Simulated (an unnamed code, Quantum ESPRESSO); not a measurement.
# The valence band of LaB6 as photoemission sees it, part 8 of 8

Wanted: projected DOS of LaB6, weighted into photoemission and X-ray emission spectra, at several levels of theory.

The unnamed code and Quantum ESPRESSO 7.5; DFT, PBEsol, plane-wave PAW, default files, scalar-relativistic (the session's first sound run).

So far. Step 7 (Quantum ESPRESSO: self-consistent run): The run ends at a pressure of -3.66 GPa, with forces up to 0.63 eV/Å. Step 10 (Quantum ESPRESSO: bands): Of the bands kept, 1 crosses the Fermi level on this path.

**11. Other settings: scf.lower_state_search = "standard"**

This step: DFT, PBEsol, plane-wave PAW, default files, scalar-relativistic; changed: scf.lower_state_search = "standard" (unnamed code).

Some settings are changed to see whether the read-outs move.

Contents of input.yaml:

```yaml
crystal:
  lattice:
    - [4.157, 0.0, 0.0]
    - [0.0, 4.157, 0.0]
    - [0.0, 0.0, 4.157]
  atoms:
    - { symbol: La, position: [0.0, 0.0, 0.0] }
    - { symbol: B, position: [0.5, 0.5, 0.8025] }
    - { symbol: B, position: [0.5, 0.5, 0.1975] }
    - { symbol: B, position: [0.5, 0.8025, 0.5] }
    - { symbol: B, position: [0.8025, 0.5, 0.5] }
    - { symbol: B, position: [0.5, 0.1975, 0.5] }
    - { symbol: B, position: [0.1975, 0.5, 0.5] }
kpoints:
  mp_grid: { grid: [8, 8, 8] }
scf:
  occupations: { method: fermi_dirac, width: 0.05 }
  n_extra_bands: 18
  lower_state_search: standard
hamiltonian:
  xc: pbesol
  pseudopotentials: { kind: paw }
output:
  forces: true
  stress: true
  dos:
    projected: true
    de: 0.05
    e_range: [-28, 12]
    nscf_kmesh: { grid: [14, 14, 14] }
```

On the command line:

```console
$ dft run input.yaml --threads 2 --pin off --max-ram 6144MiB --backend cpu --events-out ev --progress --plain --runs-dir out
```

Numbers of over 12 decimals in the logs are rounded to 6 here.

Log:

```text
[...]
Crystal: 7 atoms, lattice volume = 71.836 Å³
Basis set: ecut = 420 eV, 1365 PW (Γ), exchange–correlation on 60×60×60 points (8 copies of the dense FFT grid, shifted against one another)
Bands: 33, of which v1, the nominal top of the filled ones, is band 15 counted from 1 (14 counted from 0)
Symmetry: 48 space group operations
[...]
k-points: 35 of 512
[...]
SCF iter   1: F=—  HF=-7081.217594 eV  |F-HF|=—  |Δ(HF+E_count)|=         —  Δρ=4.57e-3  dr2=2.32e-2  ethr=1.77e-3  ⟨swp⟩=5.3  Hψ=4998  notcnv=0  defer=76
[...]
SCF iter   6: F=-7081.209025 eV  HF=-7081.209025 eV  |F-HF|=1.47e-9  |Δ(HF+E_count)|=   1.30e-7  Δρ=5.00e-6  dr2=1.24e-8  ethr=3.45e-10  ⟨swp⟩=9.1  Hψ=5829  notcnv=0
SCF 1 converged in 6 iterations: F = -7081.209025 eV  dr2 = 1.24e-8
[...]
SCF converged after 6 iterations
Free energy (F): -7081.209025 eV
[...]
Internal energy: -7081.202346 eV  (E = F + TS)
E sigma→0 (E₀):  -7081.205686 eV
Entropy (-TS):   -0.006679 eV (-0.954 meV/atom)
Fermi energy:    11.888171 eV
[...]
--- Forces (eV/Å), atoms counted from 1 ---
  atom   1  La    -0.00000000     0.00000000     0.00000000
  atom   2  B      0.00000000     0.00000000    -0.63320892
  atom   3  B      0.00000000     0.00000000     0.63320892
  atom   4  B      0.00000000    -0.63320892     0.00000000
  atom   5  B     -0.63320892    -0.00000000    -0.00000000
  atom   6  B     -0.00000000     0.63320892     0.00000000
  atom   7  B      0.63320892     0.00000000     0.00000000
  max |Σ_I F_I| component: 2.06e-16 eV/Å
--- Stress (GPa, compression-positive) ---
       -3.836171       0.000000       0.000000
        0.000000      -3.836171       0.000000
        0.000000       0.000000      -3.836171
  P = ⅓ Tr σ = -3.8362 GPa (-38.362 kbar)
--- Band table (eV; the first three rows and the last of 35) ---
  k-point 0: bands = [... 11 lower, 10.2392, 10.2392, 10.2392, 12.1440, 12.1440, 12.1440, 13.4592, 13.4592, ... 14 higher]
  k-point 1: bands = [... 11 lower, 9.7921, 9.7921, 10.2906, 11.4577, 12.6406, 12.6406, 13.5033, 13.7951, ... 14 higher]
  k-point 2: bands = [... 11 lower, 9.1498, 9.1498, 10.4228, 10.4709, 13.2588, 13.2588, 13.5335, 13.8893, ... 14 higher]
  k-point 34: bands = [... 11 lower, 9.6463, 9.6463, 9.6463, 13.4735, 13.7163, 13.7163, 13.7163, 13.7418, ... 14 higher]
```

The job ended after 6.2 s (2 threads of Arm Neoverse V2, shared host; peak memory 0.4 GiB; 12 s of CPU time).

This step gave:

```yaml
free_energy: -7081.2090 eV
fermi_energy: 11.89 eV
pressure: -3.836 GPa
share_of_occupied_states_in_no_projected_shell: 0.0029 of the occupied states in the window
dos_at_the_fermi_level: 0.863 states/eV/cell
```

Maxima picked by a test of local sharpness, so broad peaks and shoulders can be missing; peaks within 0.45 eV of a curve's cut are left out. Valence peaks, by row, the first 40 of 44 rows:

```csv
photon energy (eV),binding energy (eV),height (% of the maximum within 13 eV),main shell,its share (%)
21.2,9.6,75.27,B 2p,59.21
21.2,7.65,43.19,B 2p,72.24
21.2,6.55,37.03,B 2p,73.2
21.2,5.35,58.26,B 2p,80.04
21.2,4.25,100,B 2p,81.24
21.2,3.2,99.23,B 2p,88.27
21.2,1.7,23.62,B 2p,76.26
21.2,0.3,21.27,La 5d,49.72
100,17.05,71.46,La 5p,63.68
100,14.6,121.4,B 2s,75.8
100,9.6,100,B 2s,77.45
100,7.7,42.08,B 2s,65.83
100,6.55,32.49,B 2s,59.52
100,5.35,35.97,B 2p,50.84
100,4.1,53.44,B 2p,58.65
100,3.2,60.99,B 2p,56.32
100,1.7,17.8,La 4f,54.68
100,0.2,38.72,La 4f,86.66
1487,16.75,2398,La 5p,99.65
1487,14.6,237.9,La 5p,69.72
1487,9.6,100,B 2s,44.63
1487,7.7,31.9,B 2s,50.04
1487,6.55,27.37,La 5d,48.73
1487,5.35,46.77,La 5d,51.94
1487,4.25,62.6,La 5d,73.65
1487,3.35,45.54,La 5d,65.01
1487,2.1,21.94,La 5d,69.9
1487,0.25,51.11,La 5d,60.57
5950,16.75,4028,La 5p,99.81
5950,14.6,321.4,La 5p,86.84
5950,9.65,100,La 5s,55.12
5950,6.6,15.42,La 5d,43.15
5950,5.35,46.94,La 5s,58.94
5950,4.3,37.45,La 5d,62.33
5950,2.1,9.184,La 5d,85.52
5950,0.3,18.31,La 5d,87.58
9252,16.75,3728,La 5p,99.8
9252,14.6,292.2,La 5p,88.36
9252,9.65,100,La 5s,66.01
9252,6.65,11.49,B 2s,32.88
```

Spectra as before, but with a recipe of its own (widths, and in some runs the light), which changes peak heights and what is resolved: Gaussian 0.3 eV, Lorentzian 0.05 eV plus 0 times the binding energy, linear light, analyser at 10°, Fermi edge at 20 K; some photon energies differ too.

The free energy moves by 0.0 meV an atom against the base run, the DOS at the Fermi level from 0.86 to 0.86 states/eV.

**12. One cell, several programs**

Same cell, functional and SCF mesh; potentials, basis and cutoffs are each program's own. Levels count from each run's own zero.

```csv
quantity,unnamed code,QE
```

**13. Outcome**

```
least gap on the mesh and the path                           : under 0.05 eV or none
strongest listed peak within 13 eV of the zero, at 1486.7 eV : 9.6 eV binding, led by B 2s
strongest listed peak within 13 eV of the zero, at 21.2 eV   : 3.1 eV binding, mostly B 2p
PBEsol (9.7 s on 2 threads)                                  : no clear gap, highest Al Kα peak within 13 eV at 9.6 eV (B 2s)
spin–orbit (2.3 min on 2 threads)                            : no clear gap, highest Al Kα peak within 13 eV at 9.7 eV (B 2s)
+U (11 s on 2 threads)                                       : no clear gap, highest Al Kα peak within 13 eV at 9.8 eV (B 2s)
LDA (9.5 s on 2 threads)                                     : no clear gap, highest Al Kα peak within 13 eV at 9.5 eV (B 2s)
coarse-dos (3.5 s on 2 threads)                              : no clear gap, highest Al Kα peak within 13 eV at 9.4 eV (B 2s)
qe                                                           : no clear gap, highest Al Kα peak within 13 eV at 9.6 eV (B 2s)
other settings (6.2 s on 2 threads)                          : no clear gap, highest Al Kα peak within 13 eV at 9.6 eV (B 2s)
```

In words: LaB6 is without a gap at the base level, and its valence spectrum changes with photon energy as the shells' cross sections do. At 21.2 eV the valence spectrum has its highest listed peaks within 10.8 eV at 3.1 eV (B 2p), 4.2 eV (B 2p) and 9.4 eV (B 2p). At 1486.7 eV the valence spectrum has its highest listed peaks within 13 eV at 0.3 eV (La 5d), 2.1 eV (La 5d), 4.2 eV (La 5d), 5.3 eV (La 5d) and 9.6 eV (mixed, B 2s leading), and the deeper La 5p line at 16.9 eV is higher still (without the spin–orbit splitting that a measurement shows). The shell named is the one with most of the intensity, cross sections included, not always the one with most states there. At 21.2 eV the area is led by B 2p (75 %), at 8047.8 eV by La 5p (92 %), a shell that the model's window at 21.2 eV leaves out. These are Kohn–Sham levels; self-energy shifts and satellites are missing. Each run has its own recipe for the spectra (widths, photon energies, in some runs the light), so peak heights and places can differ between runs for that reason too.

[Logs are printed without paths, hosts, clocks, repeated set-up lines and the standing remarks that a program may print on its own settings, such as how far it seeks lower states.]

[Hosts, paths, dates, database ids (printed as entryN), source tags and the programs' standing remarks are cut or masked in the printed files.]

[Maps of the electrostatic potential energy from the unnamed code leave out the sawtooth potential of an applied field or a dipole correction, so their vacuum need not be flat; work functions include it.]

[Peak lists hold at most the 14 tallest peaks of each spectrum; further lines can be left out.]
